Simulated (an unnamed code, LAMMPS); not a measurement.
# Convergence of a linear-scaling basis for amorphous Si0.8Ge0.2 (132 atoms)

Aim: test how closely localised support functions follow the reference on amorphous Si0.8Ge0.2 (132 atoms), and at what cost. A setting counts as converged where the r.m.s. difference of forces stays under 1 % of the r.m.s. force.

Main program and level: unnamed code; Kohn-Sham DFT, PBE, PAW (set soft_2), plane waves.

## Step 1: The starting structure

The cell holds 132 atoms: 106 Si and 26 Ge. Its edges and angles: a = 14.027 Å, b = 14.027 Å, c = 14.027 Å, α = 90.0°, β = 90.0°, γ = 90.0°. 132 atoms (106 Si, 26 Ge) placed at random at 2.93 g/cm³, melted at 3500 K for 10 ps at fixed volume with the Tersoff potential (Tersoff, Phys. Rev. B 39, 5566 (1989)). Quenched from 3500 K to 500 K at 5 K/ps and fixed volume, annealed at 1000 K for 20 ps, held 5 ps.

Before any run, some limits are plain. The quench rate of 5 K/ps is orders of magnitude faster than experiment, which tends to freeze in extra defects. The starting topology of bonds comes from the classical model, and needn't be the one that DFT or experiment would give. Only the Γ point is sampled, in a cell whose shortest periodic width is 14 Å.

## Step 2: Making the structure

A classical potential makes the cell.

This step: classical MD, Tersoff potential (Tersoff, Phys. Rev. B 39, 5566 (1989)) (LAMMPS 22 Jul 2025 - Update 4).

File in.lmp:

```
# melt-quench of Si106Ge26
units metal
atom_style atomic
boundary p p p
region box block 0 14.0275 0 14.0275 0 14.0275
create_box 2 box
mass 1 28.0850   # Si
mass 2 72.6300   # Ge
create_atoms 1 random 106 331351 NULL overlap 1.98 maxtry 2000
create_atoms 2 random 26 331358 NULL overlap 1.98 maxtry 2000
pair_style tersoff
pair_coeff * * SiCGe.tersoff Si(D) Ge
neigh_modify delay 0 every 1 check yes
thermo_style custom step time temp pe press density
thermo_modify norm yes
timestep 0.001
thermo 100
min_style cg
minimize 1e-4 1e-4 200 2000
reset_timestep 0
velocity all create 3500 331352 mom yes dist gaussian
fix lim all nve/limit 0.05
fix lan all langevin 3500 3500 0.1 331353 zero yes
thermo 500
run 1000 post no
unfix lim
unfix lan
thermo 1666
fix md all nvt temp 3500 3500 0.1
run 10000 post no
unfix md
thermo 60000
fix md all nvt temp 3500 500 0.1
run 600000 post no
# [... 10 lines left out ...]
fix md all nvt temp 1000 500 0.1
run 10000 post no
unfix md
thermo 2500
fix md all nvt temp 500 500 0.1
run 5000 post no
unfix md
write_dump all custom glass.dump id type xs ys zs modify sort id
```

Started as:

```sh
$ lmp -in in.lmp -log none -nocite
```

Numbers of over 12 decimals in the logs are rounded to 6 here.

The log of the run:

```text
LAMMPS (22 Jul 2025 - Update 4)
Created orthogonal box = (0 0 0) to (14.0275 14.0275 14.0275)
Created 106 atoms
Created 26 atoms
   Step          Time           Temp          PotEng         Press         Density
         0   0              0             -2.0875572      154833.4       2.9270213
        56   0.056          0             -3.607456       22516.05       2.9270213
56 steps with 132 atoms
Minimization stats:
  Stopping criterion = energy tolerance
  Energy initial, next-to-last, final =
     -2.08755717278531  -3.60729936363011  -3.60745597179255
  Force two-norm initial, final = 99.617109 4.3004511
[... 37 lines left out ...]
[... 8 lines left out ...]
20000 steps with 132 atoms
   Step          Time           Temp          PotEng         Press         Density
[... 4 lines left out ...]
10000 steps with 132 atoms
   Step          Time           Temp          PotEng         Press         Density
    646000   646            518.08399     -4.1583097     -2277.715       2.9270213
    647500   647.5          534.24426     -4.160956       568.52082      2.9270213
    650000   650            506.71431     -4.155793      -2092.8477      2.9270213
    651000   651            513.80364     -4.1623113     -2869.2162      2.9270213
5000 steps with 132 atoms
```

## Step 3: Plane-wave single point

The first run uses the default basis; a harder plane-wave run follows as the reference for the support functions.

File input.yaml:

```yaml
crystal:
  lattice:
    - [14.0275, 0.0, 0.0]
    - [0.0, 14.0275, 0.0]
    - [0.0, 0.0, 14.0275]
  atoms:
    - { symbol: Si, position: [0.73982, 0.09326, 0.32059] }
    - { symbol: Si, position: [0.55769, 0.60758, 0.68258] }
    - { symbol: Si, position: [0.91268, 0.93199, 0.50916] }
    - { symbol: Si, position: [0.57451, 0.31889, 0.81171] }
    - { symbol: Si, position: [0.46148, 0.46308, 0.25953] }
    - { symbol: Si, position: [0.59581, 0.32323, 0.09878] }
    - { symbol: Si, position: [0.51221, 0.82685, 0.10867] }
    - { symbol: Si, position: [0.27327, 0.80648, 0.43314] }
    - { symbol: Si, position: [0.79946, 0.14643, 0.9973] }
    - { symbol: Si, position: [0.38564, 0.92574, 0.04578] }
    - { symbol: Si, position: [0.79974, 0.82179, 0.54418] }
    - { symbol: Si, position: [0.66608, 0.91515, 0.48983] }
    - { symbol: Si, position: [0.94355, 0.4514, 0.2821] }
    - { symbol: Si, position: [0.16389, 0.57552, 0.12091] }
    - { symbol: Si, position: [0.4973, 0.49283, 0.42566] }
    - { symbol: Si, position: [0.5491, 0.65136, 0.4065] }
    - { symbol: Si, position: [0.81757, 0.18267, 0.83545] }
    - { symbol: Si, position: [0.90116, 0.68863, 0.83478] }
    - { symbol: Si, position: [0.4922, 0.06165, 0.00415] }
    - { symbol: Si, position: [0.34166, 0.26817, 0.62226] }
    - { symbol: Si, position: [0.20492, 0.85996, 0.28264] }
    - { symbol: Si, position: [0.84065, 0.07486, 0.58282] }
    - { symbol: Si, position: [0.58768, 0.11373, 0.2447] }
    - { symbol: Si, position: [0.71294, 0.63202, 0.71646] }
    - { symbol: Si, position: [0.31668, 0.62491, 0.78066] }
    - { symbol: Si, position: [0.4761, 0.64098, 0.8312] }
    - { symbol: Si, position: [0.65118, 0.02865, 0.80154] }
    - { symbol: Si, position: [0.37834, 0.87253, 0.89239] }
    - { symbol: Si, position: [0.08042, 0.02599, 0.99822] }
    - { symbol: Si, position: [0.03977, 0.27731, 0.70996] }
    - { symbol: Si, position: [0.3372, 0.0639, 0.15065] }
    - { symbol: Si, position: [0.80946, 0.39662, 0.63326] }
    [... 94 atom lines left out ...]
    - { symbol: Ge, position: [0.29066, 0.3397, 0.47582] }
    - { symbol: Ge, position: [0.15399, 0.02462, 0.57113] }
    - { symbol: Ge, position: [0.05864, 0.07816, 0.30855] }
    - { symbol: Ge, position: [0.05769, 0.32771, 0.27671] }
    - { symbol: Ge, position: [0.05905, 0.53851, 0.36922] }
    - { symbol: Ge, position: [0.65416, 0.4013, 0.38058] }
kpoints:
  mp_grid: { grid: [1, 1, 1] }
hamiltonian:
  xc: pbe
scf:
  occupations: { method: gaussian, width: 0.05 }
output:
  forces: true
  stress: true
  populations: true
  dos:
    method: { smearing: { sigma: 0.15 } }
    de: 0.1
    projected: { site_lists: { Ge: [Ge], Si: [Si] } }
  eigenvalues: true
  write_density: true
  write_potential: true
  volumetric_format: npy
  elf: true
```

Started as:

```sh
$ dft run input.yaml --threads 4 --pin off --max-ram 15872MiB --backend cpu --events-out ev --progress --plain --runs-dir out
```

The log of the run:

```text
Engine: dft, aarch64-unknown-linux-gnu
Pseudopotentials: kind: paw
Pseudopotential: Si, paw, valence charge 4, recommended cutoff 420 eV (normal), Si.paw
Pseudopotential: Ge, paw, valence charge 14, recommended cutoff 420 eV (normal), Ge.paw
[... 5 lines on functional and potentials left out ...]
Crystal: 132 atoms, lattice volume = 2760.202 Å³
Basis set: ecut = 420 eV, 54171 PW (Γ), exchange–correlation on 192×192×192 points (8 copies of the dense FFT grid, shifted against one another)
Bands: 526, of which v1, the nominal top of the filled ones, is band 394 counted from 1 (393 counted from 0)
Symmetry: 1 space group operations
Space group: P1 (ITA 1), of the structure as read, at distance tolerance 1.4e-4 Å
k-points: 1
[... 5 lines on functional and potentials left out ...]
Initial density: superposition of atomic densities (neutral atoms: chi_scale 0, normalization atom), corrected by the library's trained network
Initial wavefunctions: pseudopotential atomic-orbital guess
Functional: x = pbe(κ = 0.804, μ = 0.219515), c = pbe(β = 0.066725)
SCF iter   1: F=—  HF=-179027.765309 eV  |F-HF|=—  |Δ(HF+E_count)|=         —  Δρ=3.55e-3  dr2=1.54e0  ethr=1.77e-3  ⟨swp⟩=6.0  Hψ=2205  notcnv=0  defer=41
preconditioner: auto → Kerker (q_TF=auto, 2.214 Å⁻¹)  [metal: Δε(μ)=0.023 eV  Ē_g=7.565 eV  σ=0.050 eV  W_gap=0.26  n_scr=484 (ndim 8)  ℏωp=16.2 eV  f_vac=0.006  D(μ)=42.82/eV (n_scr^D=202)]
SCF iter   2: F=—  HF=-179027.634045 eV  |F-HF|=—  |Δ(HF+E_count)|=   1.31e-1  Δρ=2.12e-3  dr2=5.87e-1  ethr=1.95e-4  ⟨swp⟩=1.0  Hψ=605  notcnv=0  defer=72
SCF iter   3: F=—  HF=-179027.574612 eV  |F-HF|=—  |Δ(HF+E_count)|=   5.94e-2  Δρ=7.24e-4  dr2=3.27e-2  ethr=7.45e-5  ⟨swp⟩=2.0  Hψ=695  notcnv=0  defer=72
SCF iter   4: F=—  HF=-179027.565144 eV  |F-HF|=—  |Δ(HF+E_count)|=   9.47e-3  Δρ=3.16e-4  dr2=1.42e-2  ethr=4.15e-6  ⟨swp⟩=2.0  Hψ=801  notcnv=0  defer=72
SCF iter   5: F=—  HF=-179027.565103 eV  |F-HF|=—  |Δ(HF+E_count)|=   4.14e-5  Δρ=1.34e-4  dr2=3.56e-3  ethr=1.80e-6  ⟨swp⟩=2.0  Hψ=429  notcnv=0  defer=72
SCF iter   6: F=—  HF=-179027.565290 eV  |F-HF|=—  |Δ(HF+E_count)|=   1.87e-4  Δρ=5.66e-5  dr2=5.25e-4  ethr=4.52e-7  ⟨swp⟩=2.0  Hψ=687  notcnv=0  defer=72
SCF iter   7: F=—  HF=-179027.565434 eV  |F-HF|=—  |Δ(HF+E_count)|=   1.44e-4  Δρ=3.83e-5  dr2=1.23e-4  ethr=6.66e-8  ⟨swp⟩=2.0  Hψ=802  notcnv=0  defer=72
SCF iter   8: F=—  HF=-179027.565397 eV  |F-HF|=—  |Δ(HF+E_count)|=   3.72e-5  Δρ=1.74e-5  dr2=4.44e-5  ethr=1.57e-8  ⟨swp⟩=2.0  Hψ=802  notcnv=0  defer=72
SCF iter   9: F=—  HF=-179027.565746 eV  |F-HF|=—  |Δ(HF+E_count)|=   3.49e-4  Δρ=6.73e-6  dr2=7.62e-6  ethr=5.63e-9  ⟨swp⟩=2.0  Hψ=921  notcnv=0  defer=119
SCF iter  10: F=—  HF=-179027.565748 eV  |F-HF|=—  |Δ(HF+E_count)|=   1.88e-6  Δρ=3.11e-6  dr2=1.13e-6  ethr=9.67e-10  ⟨swp⟩=2.0  Hψ=801  notcnv=0  defer=119
SCF iter  11: F=—  HF=-179027.565748 eV  |F-HF|=—  |Δ(HF+E_count)|=   3.45e-7  Δρ=2.43e-6  dr2=4.38e-7  ethr=1.44e-10  ⟨swp⟩=2.0  Hψ=802  notcnv=0  defer=119
SCF iter  12: F=—  HF=-179027.565748 eV  |F-HF|=—  |Δ(HF+E_count)|=   5.47e-8  Δρ=9.83e-7  dr2=1.19e-7  ethr=5.56e-11  ⟨swp⟩=2.0  Hψ=802  notcnv=0  defer=119
SCF iter  13: F=-179027.565748 eV  HF=-179027.565748 eV  |F-HF|=1.64e-8  |Δ(HF+E_count)|=   2.37e-8  Δρ=5.14e-7  dr2=3.69e-8  ethr=1.27e-11  ⟨swp⟩=17.0  Hψ=4101  notcnv=0
SCF 1 converged in 13 iterations: F = -179027.565748 eV  dr2 = 3.69e-8
  greatest PAW one-centre occupation: 0.998 electrons in one spin orbital (limit 2), on the Ge atom at site 115 (counted from 0), in its partial waves of l = 2
SCF converged after 13 iterations
Free energy (F): -179027.565748 eV
Harris-Foulkes:  -179027.565748 eV  (|F-HF|=1.64e-8)
Internal energy: -179027.510031 eV  (E = F + TS)
E sigma→0 (E₀):  -179027.537890 eV
Entropy (-TS):   -0.055717 eV (-0.422 meV/atom)
Fermi energy:    6.782165 eV
--- Per-component energies (eV) ---
  E_band       = -3852.443333
  E_kinetic    = 7113.694913
  E_local      = -87983.559621  (includes V_loc(G=0)·N_el)
  E_nonlocal   = 13604.578142
  E_hartree    = 39188.793831
  E_xc         = -7791.264733
  E_vxc        = -6602.779366  (∫ρ·V_xc dr)
  E_paw        = -106841.703281  (= ΣΔE_a)
  E_vpaw       = -8361.958565  (= ΣTr[D̂ρ^β])
  E_aug_tail   = 0.008667  (compensation charges beyond the density's cutoff)
  E_ewald      = -36318.057950
  E_smearing   = -0.055717  (= −TS)
  E_closure    = 0.000000  (closes the sum)
  Σ components = -179027.565748   (vs F -179027.565748, Δ=0.00e0)
--- Forces (eV/Å), atoms counted from 1 ---
  atom   1  Si    -0.10202788     0.20778764    -1.38768738
  atom   2  Si    -0.52585750    -0.21668861     0.37118013
  atom   3  Si     0.07256922     1.03376098     0.92626489
  atom   4  Si    -0.48807160     0.51728731     0.58941136
  atom   5  Si     0.70259519     0.77035454     0.55372157
  atom   6  Si     0.77597732     0.54351330    -0.04754535
  atom   7  Si    -0.86300739     0.13032321     0.32844426
  atom   8  Si    -0.18678641    -0.30762588     0.03393073
  atom   9  Si     0.20748262    -0.78714368    -0.07965253
  atom  10  Si     0.44755409     0.11079424     1.00070298
  atom  11  Si    -0.88214892     0.00786494     0.56198829
  atom  12  Si     0.31816293    -0.31456964    -0.69653384
  atom  13  Si    -1.02647563     0.37941683     0.06496665
  atom  14  Si    -0.18362231     0.63370932    -0.09385218
[...]
atom 131  Ge    -0.01906956     0.92503716     0.24656621
  atom 132  Ge    -0.04581691    -0.41199502    -1.27546056
  max |Σ_I F_I| component: 1.70e-5 eV/Å
--- Stress (GPa, compression-positive) ---
        0.642706       0.065332      -0.167438
        0.065332       0.214467      -0.580031
       -0.167438      -0.580031      -0.128765
  P = ⅓ Tr σ = 0.2428 GPa (2.428 kbar)
--- Band table (eV) ---
  k-point 0: bands = ["-18.2253", "-18.2155", "-18.2031", "-18.1660", [... 510 levels ...], "10.4194", "10.4403", "10.4785", "10.4946", "10.5319", "10.5391", "10.5724", "10.5860", "10.6123", "10.6298", "10.6482", "10.6709"]
--- Löwdin populations: 132 sites ---
  site symbol       q [e]
     0     Si      3.9047
     1     Si      3.9571
     2     Si      3.9219
[...]
131     Ge     14.0416
  spilling = 0.007002 (of n_electrons = 788.000000)
```

Elapsed: 90 s, on 4 threads of Arm Neoverse V1, shared host; peak memory 3.8 GiB; 5.8 min of CPU time.

In the SCF lines HF is the Harris–Foulkes energy and dr2 the Hartree energy of the density residual, in eV; the loop may stop once dr2 is under the threshold and the program's other checks hold. Hψ counts applications of the Hamiltonian.

Read from the output:

* free energy: -179027.5657 eV
* free energy per atom: -1356.2694 eV/atom
* SCF cycles: 13
* pressure: 0.2428 GPa
* r.m.s. force component: 0.6074 eV/Å
* longest force: 2.803 eV/Å
* Fermi energy: 6.782 eV
* levels partly filled by over 2 per cent: 2
* spilling of the projection: 0.007002

The r.m.s. force component of 0.61 eV/Å and the pressure of 0.24 GPa set the scale for the differences below.

## Step 4: Plane waves at 750 eV (750 eV)

The grid of the support functions holds more waves than the default cutoff, so they are judged against a harder plane-wave run.

input.yaml, the sections that differ from step 3:

```yaml
output:
  forces: true
  eigenvalues: true
basis:
  ecutwfc: "750 eV"
# crystal, kpoints, hamiltonian, scf: as in step 3
```

The log of the run:

```text
[...]
Crystal: 132 atoms, lattice volume = 2760.202 Å³
Basis set: ecut = 750 eV, 128923 PW (Γ), exchange–correlation on 256×256×256 points (8 copies of the dense FFT grid, shifted against one another)
Bands: 526, of which v1, the nominal top of the filled ones, is band 394 counted from 1 (393 counted from 0)
Symmetry: 1 space group operations
[...]
k-points: 1
[...]
SCF iter   1: F=—  HF=-179027.821598 eV  |F-HF|=—  |Δ(HF+E_count)|=         —  Δρ=3.55e-3  dr2=1.54e0  ethr=1.77e-3  ⟨swp⟩=6.0  Hψ=2206  notcnv=0  defer=46
[...]
SCF iter  12: F=—  HF=-179027.621050 eV  |F-HF|=—  |Δ(HF+E_count)|=   9.69e-8  Δρ=8.46e-7  dr2=1.02e-7  ethr=5.39e-11  ⟨swp⟩=2.0  Hψ=802  notcnv=0  defer=119
SCF iter  13: F=-179027.621050 eV  HF=-179027.621050 eV  |F-HF|=1.83e-8  |Δ(HF+E_count)|=   2.94e-8  Δρ=6.05e-7  dr2=3.47e-8  ethr=1.27e-11  ⟨swp⟩=13.0  Hψ=2704  notcnv=0
SCF 1 converged in 13 iterations: F = -179027.621050 eV  dr2 = 3.47e-8
[...]
SCF converged after 13 iterations
Free energy (F): -179027.621050 eV
[...]
Internal energy: -179027.565335 eV  (E = F + TS)
E sigma→0 (E₀):  -179027.593193 eV
Entropy (-TS):   -0.055716 eV (-0.422 meV/atom)
Fermi energy:    6.782044 eV
[...]
Σ components = -179027.621050   (vs F -179027.621050, Δ=0.00e0)
--- Forces (eV/Å), atoms counted from 1 ---
  atom   1  Si    -0.10203107     0.20780869    -1.38767504
  atom   2  Si    -0.52570579    -0.21668122     0.37116046
  atom   3  Si     0.07245160     1.03367773     0.92637165
  atom   4  Si    -0.48800126     0.51731162     0.58938107
[...]
atom 132  Ge    -0.04581018    -0.41189593    -1.27547958
  max |Σ_I F_I| component: 1.32e-5 eV/Å
--- Band table (eV) ---
[...]
```

Elapsed: 2.3 min, on 4 threads; peak memory 8 GiB; 9.2 min of CPU time.

Forces differ from the reference by 0.073 meV/Å r.m.s., 0.012 % of their size, well within a tolerance of 1 %; the energy by -0.42 meV/atom. It took 2.3 min and 13 cycles; the reference's time can't be set against it, since the two runs asked for unlike analyses.

## Step 5: Support functions medium

The cell is solved in localised support functions. Besides, the program derives a nominal cutoff of 420 eV for this run, against the reference's 750.

This step: Kohn-Sham DFT, PBE, PAW (set soft_2), localised support functions (medium) (unnamed code).

input.yaml, the sections that differ from step 4:

```yaml
scf:
  occupations: { method: gaussian, width: 0.05 }
  eigensolver: { kind: { support_functions: { accuracy: medium } } }
  mixing: { beta: 0.4 }
  max_iter: 150
# crystal, kpoints, hamiltonian, output: as in step 4
# basis: removed
```

The log of the run:

```text
Warning: scf.eigensolver.kind.support_functions: disabling space-group detection — the functions' gradient is summed over unrotated k-points, so no spatial operation reduces the k-mesh or symmetrises the density; time reversal is kept, so that k and −k are solved as one point where they differ and the mesh holds both, and exact exchange and, on two spinor components, a DFT+U term hold to it where the run has them: [...]
settings of this run that can trade accuracy for cost: scf.eigensolver.kind.support_functions [...]
[...]
Crystal: 132 atoms, lattice volume = 2760.202 Å³
Basis set: ecut = 420 eV, 54171 PW (Γ), exchange–correlation on 192×192×192 points (8 copies of the dense FFT grid, shifted against one another)
Bands: 473, of which v1, the nominal top of the filled ones, is band 394 counted from 1 (393 counted from 0)
Symmetry: 1 space group operations
k-points: 1
[...]
SCF iter   1: F=—  HF=-179004.630829 eV  |F-HF|=—  |Δ(HF+E_count)|=         —  Δρ=3.46e-2  dr2=5.67e1  ethr=1.00e-1
[...]
SCF iter  12: F=—  HF=-179027.589174 eV  |F-HF|=—  |Δ(HF+E_count)|=   1.97e-3  Δρ=9.92e-6  dr2=5.24e-6  ethr=3.44e-9  κ⁻¹=1.6e-5(r=7)
SCF iter  13: F=-179027.590835 eV  HF=-179027.590833 eV  |F-HF|=1.43e-6  |Δ(HF+E_count)|=   1.66e-3  Δρ=6.67e-6  dr2=2.25e-6  ethr=6.65e-10
SCF 1 converged in 13 iterations: F = -179027.628486 eV  dr2 = 2.25e-6
[...]
SCF converged after 13 iterations
Stability not checked: this state was not tested for a lower state beside it, because the mixer in use, unlike msr1, does not test its closes by its own steps (another_mixer; see scf.mixing.algorithm and scf.lower_state_search)
Free energy (F): -179027.628486 eV
[...]
Internal energy: -179027.572873 eV  (E = F + TS)
E sigma→0 (E₀):  -179027.600679 eV
Entropy (-TS):   -0.055613 eV (-0.421 meV/atom)
Fermi energy:    6.782295 eV
[...]
Σ components = -179027.628486   (vs F -179027.628486, Δ=0.00e0)
--- Forces (eV/Å), atoms counted from 1 ---
  atom   1  Si    -0.10224471     0.20795521    -1.38774041
  atom   2  Si    -0.52593345    -0.21689297     0.37121408
  atom   3  Si     0.07226482     1.03392072     0.92678673
  atom   4  Si    -0.48805713     0.51735403     0.58913485
[...]
atom 132  Ge    -0.04609264    -0.41224643    -1.27559546
  max |Σ_I F_I| component: 2.34e-3 eV/Å
--- Band table (eV) ---
[...]
```

Elapsed: 3.6 min, on 4 threads; peak memory 5.2 GiB; 14 min of CPU time.

The program notes that the band table was not solved further than the SCF left it and it switched symmetry off.

Keys that differ from the reference: basis.ecutwfc removed, support_functions.accuracy = "medium", scf.max_iter = 150 and scf.mixing.beta = 0.4.

Forces differ from the reference by 0.20 meV/Å r.m.s., 0.032 % of their size, well within a tolerance of 1 %; the energy by -0.056 meV/atom. It took 1.5 times the reference's time (shared host, so rough). The two runs also began from different starting densities, which bears on cycles and time.

(Continued in part 2 of 4.)

[Logs are printed without paths, hosts, clocks, repeated set-up lines and the standing remarks that a program may print on its own settings, such as how far it seeks lower states.]

[Hosts, paths, dates, database ids (printed as entryN), source tags and the programs' standing remarks are cut or masked in the printed files.]
